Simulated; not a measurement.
## CaSnO3 (Megawite): a sound gap and some common mistakes

A sound LDA run on CaSnO3 (Megawite) is set beside faulty ones.

Program: an electronic-structure code. Level of theory: DFT, LDA, plane waves, PAW. Results are calculated unless marked as measured.

## (1) Set-up

The structure is orthorhombic, space group Pnma (No. 62). The conventional cell has a = 5.681 Å, b = 7.906 Å, c = 5.532 Å, α = 90.00°, β = 90.00°, γ = 90.00°. Nearest to Ca lie 8 O at 2.34 to 2.79 Å. Sn has 6 O at 2.06 Å nearest. Nearest to O lie 2 Sn at 2.06 Å and 2 Ca at 2.34 to 2.41 Å. Nearest to O lie 2 Sn at 2.06 Å and 3 Ca at 2.36 to 2.79 Å. Farther neighbours and most contacts between anions are not listed.

The cell and positions come from the Crystallography Open Database and are kept as given unless a step says otherwise. The default PAW set here is soft_2. Its files were made with PBE.

## (2) The sound run: LDA bands

The cheap functional maps the bands first; the places of the edges decide which points the dearer methods must see.

The input, input.yaml:

```yaml
crystal:
  lattice:
    - [5.681, 0.0, 0.0]
    - [0.0, 7.906, 0.0]
    - [0.0, 0.0, 5.532]
  atoms:
    - { symbol: Ca, position: [0.0509, 0.25, 0.9869] }
    - { symbol: Ca, position: [0.9491, 0.75, 0.0131] }
    - { symbol: Ca, position: [0.4491, 0.75, 0.4869] }
    - { symbol: Ca, position: [0.5509, 0.25, 0.5131] }
    - { symbol: Sn, position: [0.5, 0.0, 0.0] }
    - { symbol: Sn, position: [0.5, 0.5, 0.0] }
    - { symbol: Sn, position: [0.0, 0.0, 0.5] }
    - { symbol: Sn, position: [0.0, 0.5, 0.5] }
    - { symbol: O, position: [0.4615, 0.25, 0.0994] }
    - { symbol: O, position: [0.5385, 0.75, 0.9006] }
    - { symbol: O, position: [0.0385, 0.75, 0.5994] }
    - { symbol: O, position: [0.9615, 0.25, 0.4006] }
    - { symbol: O, position: [0.2981, 0.0514, 0.6992] }
    - { symbol: O, position: [0.7019, 0.5514, 0.3008] }
    - { symbol: O, position: [0.2019, 0.9486, 0.1992] }
    - { symbol: O, position: [0.7981, 0.4486, 0.8008] }
    - { symbol: O, position: [0.7019, 0.9486, 0.3008] }
    - { symbol: O, position: [0.2981, 0.4486, 0.6992] }
    - { symbol: O, position: [0.7981, 0.0514, 0.8008] }
    - { symbol: O, position: [0.2019, 0.5514, 0.1992] }
kpoints:
  mp_grid: { grid: [4, 4, 4] }
  band_path:
    path:
      - [[0.0, 0.0, 0.0], [0.5, 0.0, 0.0], [0.5, 0.5, 0.0], [0.0, 0.5, 0.0], [0.0, 0.0, 0.0], [0.0, 0.0, 0.5], [0.5, 0.0, 0.5], [0.5, 0.5, 0.5], [0.0, 0.5, 0.5], [0.0, 0.0, 0.5]]
      - [[0.5, 0.0, 0.0], [0.5, 0.0, 0.5]]
      - [[0.0, 0.5, 0.0], [0.0, 0.5, 0.5]]
      - [[0.5, 0.5, 0.0], [0.5, 0.5, 0.5]]
    npoints: 10
hamiltonian:
  xc: lda
scf:
  occupations: { method: fermi_dirac, width: 0.02 }
  n_extra_bands: 10
output:
  eigenvalues: true
```

On the command line:

```sh
$ dft run input.yaml --threads 24 --pin off --max-ram 82944MiB --backend cuda --events-out ev --progress --plain --runs-dir out --devices 1 --max-vram 78GiB
```

Numbers of over 12 decimals in the logs are rounded to 6 here.

The log of the run:

```text
scf.n_extra_bands = 10 over 84 filled bands (N_el = 168.0): the run solves 94 bands
GPUs: using 1 of 1 available (devices: 1).
Engine: dft, aarch64-unknown-linux-gnu
Pseudopotentials: kind: paw
Pseudopotential: Ca, paw, valence charge 10, recommended cutoff 420 eV (normal), Ca.paw
Pseudopotential: Sn, paw, valence charge 14, recommended cutoff 420 eV (normal), Sn.paw
Pseudopotential: O, paw, valence charge 6, recommended cutoff 420 eV (normal), O.paw
Functional definition: SPW92
  exchange = slater_x
  correlation = pw_c
device memory: the entry about to start is reckoned to put 6.5 GiB on a device that reports 181.8 GiB free (of which the cap on the GPU budget leaves the run 78.0 GiB)
GPU FFT provider: cuFFT
GPU libraries: cuBLAS 13.8.1, cuFFT 12.4.0, cuSOLVER 12.3.2
GPU matrix products: emulated (plane waves: as basis.precision tells), large ones in fixed point in workspaces of 1.00 GiB
Crystal: 20 atoms, lattice volume = 248.464 Å³
Basis set: ecut = 420 eV, 4871 PW (Γ)
Bands: 94, of which v1, the nominal top of the filled ones, is band 84 counted from 1 (83 counted from 0)
Symmetry: 8 space group operations
Space group: Pnma (ITA 62), of the structure as read, at distance tolerance 6.3e-5 Å
k-points: 27 of 64
Non-local potential: Ca, projectors of the file, l = 0: 3, l = 1: 2, l = 2: 2
Non-local potential: Sn, projectors of the file, l = 0: 2, l = 1: 2, l = 2: 2, l = 3: 2
Non-local potential: O, projectors of the file, l = 0: 2, l = 1: 2, l = 2: 1
PAW form: soft (Blöchl's): semilocal exchange-correlation on the pseudo side does not see the compensation charge
PAW frozen core: Ca, regenerated for the run's functional, and the local potential with it (the file was generated under x = pbe(κ = 0.804, μ = 0.219515), c = pbe(β = 0.066725))
PAW frozen core: Sn, regenerated for the run's functional, and the local potential with it (the file was generated under x = pbe(κ = 0.804, μ = 0.219515), c = pbe(β = 0.066725))
PAW frozen core: O, regenerated for the run's functional, and the local potential with it (the file was generated under x = pbe(κ = 0.804, μ = 0.219515), c = pbe(β = 0.066725))
PAW one-centre angular grid: Ca, 110 points (default); XC on 64 Gauss nodes
PAW one-centre angular grid: Sn, 590 points (default); XC on 64 Gauss nodes
PAW one-centre angular grid: O, 110 points (default); XC on 64 Gauss nodes
Initial density: superposition of atomic densities (neutral atoms: chi_scale 0, normalization atom), corrected by the library's trained network
Initial wavefunctions: pseudopotential atomic-orbital guess
GPU buffer pool allocated for 86400 grid points (all kernels)
GPU transforms: local potential and band sums: pruned to the plane-wave sphere, on 40×54×40
Functional: x = slater, c = lda
SCF iter   1: F=—  HF=-37288.928347 eV  |F-HF|=—  |Δ(HF+E_count)|=         —  Δρ=1.81e-2  dr2=7.05e-1  ethr=1.77e-3  ⟨swp⟩=11.2  Hψ=13628  notcnv=0
preconditioner: auto → Resta (q_TF=auto, 2.556 Å⁻¹)  ε∞=4.0  [insulator: Δε(μ)=2.417 eV  Ē_g=17.132 eV  σ=0.020 eV  W_gap=1.00  n_scr=66 (ndim 8)  ℏωp=29.8 eV  f_vac=0.004  D(μ)=0.00/eV (n_scr^D=0)  ε∞_Penn≈4.0]
SCF iter   2: F=—  HF=-37288.740434 eV  |F-HF|=—  |Δ(HF+E_count)|=   1.88e-1  Δρ=5.07e-3  dr2=2.39e-2  ethr=4.19e-4  ⟨swp⟩=2.9  Hψ=4281  notcnv=0  defer=162
SCF iter   3: F=—  HF=-37288.733168 eV  |F-HF|=—  |Δ(HF+E_count)|=   7.27e-3  Δρ=2.24e-3  dr2=6.20e-3  ethr=1.42e-5  ⟨swp⟩=2.0  Hψ=4488  notcnv=0  defer=162
SCF iter   4: F=—  HF=-37288.731582 eV  |F-HF|=—  |Δ(HF+E_count)|=   1.59e-3  Δρ=3.49e-4  dr2=2.72e-4  ethr=3.69e-6  ⟨swp⟩=2.7  Hψ=4444  notcnv=0  defer=162
SCF iter   5: F=—  HF=-37288.730543 eV  |F-HF|=—  |Δ(HF+E_count)|=   1.04e-3  Δρ=8.69e-5  dr2=1.38e-5  ethr=1.62e-7  ⟨swp⟩=2.0  Hψ=3411  notcnv=0  defer=162
SCF iter   6: F=—  HF=-37288.730972 eV  |F-HF|=—  |Δ(HF+E_count)|=   4.29e-4  Δρ=7.82e-5  dr2=1.27e-5  ethr=8.19e-9  ⟨swp⟩=2.1  Hψ=3833  notcnv=0  defer=162
SCF iter   7: F=—  HF=-37288.730969 eV  |F-HF|=—  |Δ(HF+E_count)|=   2.63e-6  Δρ=1.16e-5  dr2=3.01e-7  ethr=7.57e-9  ⟨swp⟩=2.0  Hψ=3480  notcnv=0  defer=162
SCF iter   8: F=-37288.730969 eV  HF=-37288.730969 eV  |F-HF|=2.22e-8  |Δ(HF+E_count)|=   4.52e-8  Δρ=3.60e-6  dr2=2.85e-8  ethr=5.95e-11  ⟨swp⟩=10.5  Hψ=9268  notcnv=0
SCF 1 converged in 8 iterations: F = -37288.730969 eV  dr2 = 2.85e-8
[...]
device memory: the entry about to start is reckoned to put 26.0 GiB on a device that reports 181.8 GiB free (of which the cap on the GPU budget leaves the run 78.0 GiB)
NSCF: frozen V_eff on 124 k-points, pencils in batches of 32, up to order 416
SCF converged after 8 iterations
Free energy (F): -37288.730969 eV
Harris-Foulkes:  -37288.730969 eV  (|F-HF|=2.22e-8)
Internal energy: -37288.730969 eV  (E = F + TS)
E sigma→0 (E₀):  -37288.730969 eV
Fermi energy:    9.611868 eV
--- Per-component energies (eV) ---
  E_band       = -635.277145
  E_kinetic    = 3973.303816
  E_local      = -9205.445265  (includes V_loc(G=0)·N_el)
  E_nonlocal   = 767.375139
  E_hartree    = 4109.362596
  E_xc         = -2922.931330
  E_vxc        = -2192.276355  (∫ρ·V_xc dr)
  E_paw        = -21056.323540  (= ΣΔE_a)
  E_vpaw       = -2196.984613  (= ΣTr[D̂ρ^β])
  E_aug_tail   = 0.030014  (compensation charges beyond the density's cutoff)
  E_ewald      = -12958.097713
  E_core_change = 3.995314  (= ΣΔE_core)
  E_smearing   = -0.000000  (= −TS)
  E_closure    = -0.000000  (closes the sum)
  Σ components = -37288.730969   (vs F -37288.730969, Δ=0.00e0)
--- Band table (eV; the first three rows and the last of 27) ---
  k-point 0: bands = [... 80 lower, 8.0694, 8.0961, 8.1213, 8.2269, 10.8638, 13.4161, 14.5897, 14.6080, ... 6 higher]
  k-point 1: bands = [... 80 lower, 8.0815, 8.0939, 8.1715, 8.2119, 11.4547, 13.6388, 14.0716, 14.7068, ... 6 higher]
  k-point 2: bands = [... 80 lower, 8.0121, 8.0121, 8.2068, 8.2068, 12.7130, 12.7130, 14.4080, 14.4080, ... 6 higher]
  k-point 26: bands = [... 80 lower, 8.1634, 8.1634, 8.1634, 8.1634, 14.1222, 14.1222, 14.1222, 14.1222, ... 6 higher]
```

Run time: 2.8 s. Hardware: 1 × NVIDIA GB200 (shared by 2 runs) with 24 threads of Arm Neoverse V2, shared host; peak memory 1.2 GiB; 5.8 s of CPU time.

This step gave:

- filled bands: 84
- gap: 2.525 eV
- valence top at: U
- conduction bottom at: Γ
- least direct gap: 2.637 eV

The gap is indirect, with the least direct gap 0.11 eV higher.

## (3) Faulty input 1

input.yaml: that of step 2 with these lines changed.

```diff
@@ -27,10 +27,3 @@
 kpoints:
-  mp_grid: { grid: [4, 4, 4] }
-  band_path:
-    path:
-      - [[0.0, 0.0, 0.0], [0.5, 0.0, 0.0], [0.5, 0.5, 0.0], [0.0, 0.5, 0.0], [0.0, 0.0, 0.0], [0.0, 0.0, 0.5], [0.5, 0.0, 0.5], [0.5, 0.5, 0.5], [0.0, 0.5, 0.5], [0.0, 0.0, 0.5]]
-      - [[0.5, 0.0, 0.0], [0.5, 0.0, 0.5]]
-      - [[0.0, 0.5, 0.0], [0.0, 0.5, 0.5]]
-      - [[0.5, 0.5, 0.0], [0.5, 0.5, 0.5]]
-    npoints: 10
+  mp_grid: { grid: [1, 1, 1] }
 hamiltonian:
```

The log of the run:

```text
[...]
GPUs: using 1 of 1 available (devices: 1).
[...]
GPU FFT provider: cuFFT
GPU libraries: cuBLAS 13.8.1, cuFFT 12.4.0, cuSOLVER 12.3.2
[...]
Crystal: 20 atoms, lattice volume = 248.464 Å³
Basis set: ecut = 420 eV, 4871 PW (Γ)
Bands: 94, of which v1, the nominal top of the filled ones, is band 84 counted from 1 (83 counted from 0)
[... 1 set-up line left out ...]
[...]
k-points: 1
[...]
GPU buffer pool allocated for 86400 grid points (all kernels)
[...]
SCF iter   1: F=—  HF=-37286.151973 eV  |F-HF|=—  |Δ(HF+E_count)|=         —  Δρ=1.89e-2  dr2=5.75e-1  ethr=1.77e-3  ⟨swp⟩=9.0  Hψ=447  notcnv=0
[...]
SCF iter   8: F=-37285.979378 eV  HF=-37285.979378 eV  |F-HF|=1.26e-9  |Δ(HF+E_count)|=   5.35e-9  Δρ=1.59e-6  dr2=5.80e-9  ethr=5.95e-11  ⟨swp⟩=14.0  Hψ=406  notcnv=0
SCF 1 converged in 8 iterations: F = -37285.979378 eV  dr2 = 5.80e-9
[...]
SCF converged after 8 iterations
Free energy (F): -37285.979378 eV
[...]
Internal energy: -37285.979378 eV  (E = F + TS)
E sigma→0 (E₀):  -37285.979378 eV
Fermi energy:    9.593778 eV
[...]
--- Band table (eV) ---
  k-point 0: bands = [... 80 lower, 8.1411, 8.1669, 8.2026, 8.3201, 10.8674, 13.4268, 14.6033, 14.6062, ... 6 higher]
```

Elapsed: 0.86 s, on 1 × NVIDIA GB200 (shared by 2 runs) with 24 threads; peak memory 0.95 GiB.

It printed:

* Fermi energy: 9.594 eV
* gap: 2.547 eV
* least direct gap: 2.547 eV

Question: What is the fault?

The run ended normally, though the input holds a fault or crude settings.

The fault: gap read at the zone centre alone. One k point gives a poor density, and only the levels at Γ. The gap by band count reads 2.55 eV against 2.52 eV.

## (4) Faulty input 2

input.yaml: that of step 3 with these lines changed.

```diff
@@ -27,3 +27,3 @@
 kpoints:
-  mp_grid: { grid: [1, 1, 1] }
+  mp_grid: { grid: [4, 4, 4] }
 hamiltonian:
@@ -31,4 +31,5 @@
 scf:
-  occupations: { method: fermi_dirac, width: 0.02 }
+  occupations: { method: fixed }
   n_extra_bands: 10
+  mixing_beta: 0.3
 output:
```

The log of the run:

```text
Error: YAML parse error: error: line 34 column 3: unknown field `mixing_beta`, expected one of max_iter, algorithm, n_extra_bands, self_checks, convergence, lower_state_search, omitted_lower_state_checks, lower_solution_reach, mixing, occupations, eigensolver, initial_density, exx
  --> <input>:34:3
   |
32 |   occupations: { method: fixed }
33 |   n_extra_bands: 10
34 |   mixing_beta: 0.3
   |   ^ unknown field `mixing_beta`, expected one of max_iter, algorithm, n_extra_bands, self_checks, convergence, lower_state_search, omitted_lower_state_checks, lower_solution_reach, mixing, occupations, eigensolver, initial_density, exx
35 | output:
36 |   eigenvalues: true
   |
```

Wall time 0.02 s (24 threads); peak memory 0.018 GiB.

Question: What is wrong here?

The run ended with an error.

The program's message: “Error: YAML parse error: error: line 34 column 3: unknown field `mixing_beta`, expected one of max_iter, algorithm, n_extra_bands, self_checks, convergence, lower_state_search, omitted_lower_state_che …”

The fault: a key or word of another program. The word belongs to another program; here the wavefunction cutoff is basis.ecutwfc, the mesh kpoints.mp_grid and the screened hybrid hse06.

## (5) Faulty input 3

input.yaml: that of step 4 with these lines changed.

```diff
@@ -28,2 +28,13 @@
   mp_grid: { grid: [4, 4, 4] }
+  band_path:
+    path:
+      - [0.0, 0.0, 0.0]
+      - [0.5, 0.0, 0.0]
+      - [0.5, 0.5, 0.0]
+      - [0.0, 0.5, 0.0]
+      - [0.0, 0.0, 0.5]
+      - [0.5, 0.0, 0.5]
+      - [0.5, 0.5, 0.5]
+      - [0.0, 0.5, 0.5]
+    npoints: 1
 hamiltonian:
@@ -33,3 +44,3 @@
   n_extra_bands: 10
-  mixing_beta: 0.3
+  max_iter: 3
 output:
```

The log of the run:

```text
scf.n_extra_bands = 10 over 84 filled bands (N_el = 168.0): the run solves 94 bands
GPUs: using 1 of 1 available (devices: 1).
[... 8 set-up lines left out ...]
device memory: the entry about to start is reckoned to put 6.6 GiB on a device that reports 170.4 GiB free (of which the cap on the GPU budget leaves the run 78.0 GiB)
GPU FFT provider: cuFFT
GPU libraries: cuBLAS 13.8.1, cuFFT 12.4.0, cuSOLVER 12.3.2
GPU matrix products: emulated (plane waves: as basis.precision tells), large ones in fixed point in workspaces of 1.00 GiB
Crystal: 20 atoms, lattice volume = 248.464 Å³
Basis set: ecut = 420 eV, 4871 PW (Γ)
Bands: 94, of which v1, the nominal top of the filled ones, is band 84 counted from 1 (83 counted from 0)
[... 2 set-up lines left out ...]
k-points: 27 of 64
[... 12 set-up lines left out ...]
GPU buffer pool allocated for 86400 grid points (all kernels)
GPU transforms: local potential and band sums: pruned to the plane-wave sphere, on 40×54×40
[... 1 set-up line left out ...]
SCF iter   1: F=—  HF=-37288.930465 eV  |F-HF|=—  |Δ(HF+E_count)|=         —  Δρ=1.81e-2  dr2=6.98e-1  ethr=1.77e-3  ⟨swp⟩=15.5  Hψ=31057  notcnv=0
preconditioner: auto → Resta (q_TF=auto, 2.556 Å⁻¹)  ε∞=4.0  [insulator: Δε(μ)=2.417 eV  Ē_g=17.132 eV  n_scr=66 (ndim 8)  ℏωp=29.8 eV  f_vac=0.004  ε∞_Penn≈4.0]
SCF iter   2: F=—  HF=-37288.741444 eV  |F-HF|=—  |Δ(HF+E_count)|=   1.89e-1  Δρ=5.12e-3  dr2=2.41e-2  ethr=4.15e-4  ⟨swp⟩=10.4  Hψ=17278  notcnv=0
SCF iter   3: F=—  HF=-37288.733256 eV  |F-HF|=—  |Δ(HF+E_count)|=   8.19e-3  Δρ=2.26e-3  dr2=7.12e-3  ethr=1.43e-5  ⟨swp⟩=7.3  Hψ=15009  notcnv=0
Error: did not converge after 3 iterations: dr2 = 7.12e-3 (threshold 1.00e-7), under the density mixer `msr1`, which `scf.mixing.algorithm: auto` chose by the deck's other keys (type `scf.mixing.algorithm: msr1` to keep it); at k-index 0, counted from 0 in this SCF's own list of k-points, the highest band that the last eigensolve's fill by count filled, 8.247131 eV, and the lowest that it left empty, 10.874016 eV, la [...]
```

Elapsed: 1.4 s, on 1 × NVIDIA GB200 (shared by 2 runs) with 24 threads; peak memory 1 GiB.

Q: What is the fault?

The run stopped without converging, so none of its numbers is a property of the system.

The program's message: “Error: did not converge after 3 iterations: dr2 = 7.12e-3 (threshold 1.00e-7), under the density mixer `msr1`, which `scf.mixing.algorithm: auto` chose by the deck's other keys (type `scf.mixing.algor …”

The fault: too few SCF iterations. The loop ends before the density is self-consistent.

## (6) Results

```
sound run                         : gap 2.52 eV
gap read at the zone centre alone : converged, gap 2.55 eV
a key or word of another program  : refused
too few SCF iterations            : not converged
```

**Reading.** 1 of the 3 faulty inputs ran to the end and printed a gap: a normal exit is no proof of a sound input, and warnings, forces and pressure in the log are worth a look. One did no harm to the gap here: gap read at the zone centre alone.

[Paths, hosts, dates, memory and timing lines, banners, echoed tables and standing remarks are left out of the program output.]

[Logs are printed without paths, hosts, clocks, repeated set-up lines and the standing remarks that a program may print on its own settings, such as how far it seeks lower states.]

[Runs of the session that timed out or met a known fault of the program may be left out.]

[Cells called generated may have been cut or substituted from an entry of the Crystallography Open Database or the Materials Project.]

[Hosts, paths, dates, database ids (printed as entryN), source tags and the programs' standing remarks are cut or masked in the printed files.]
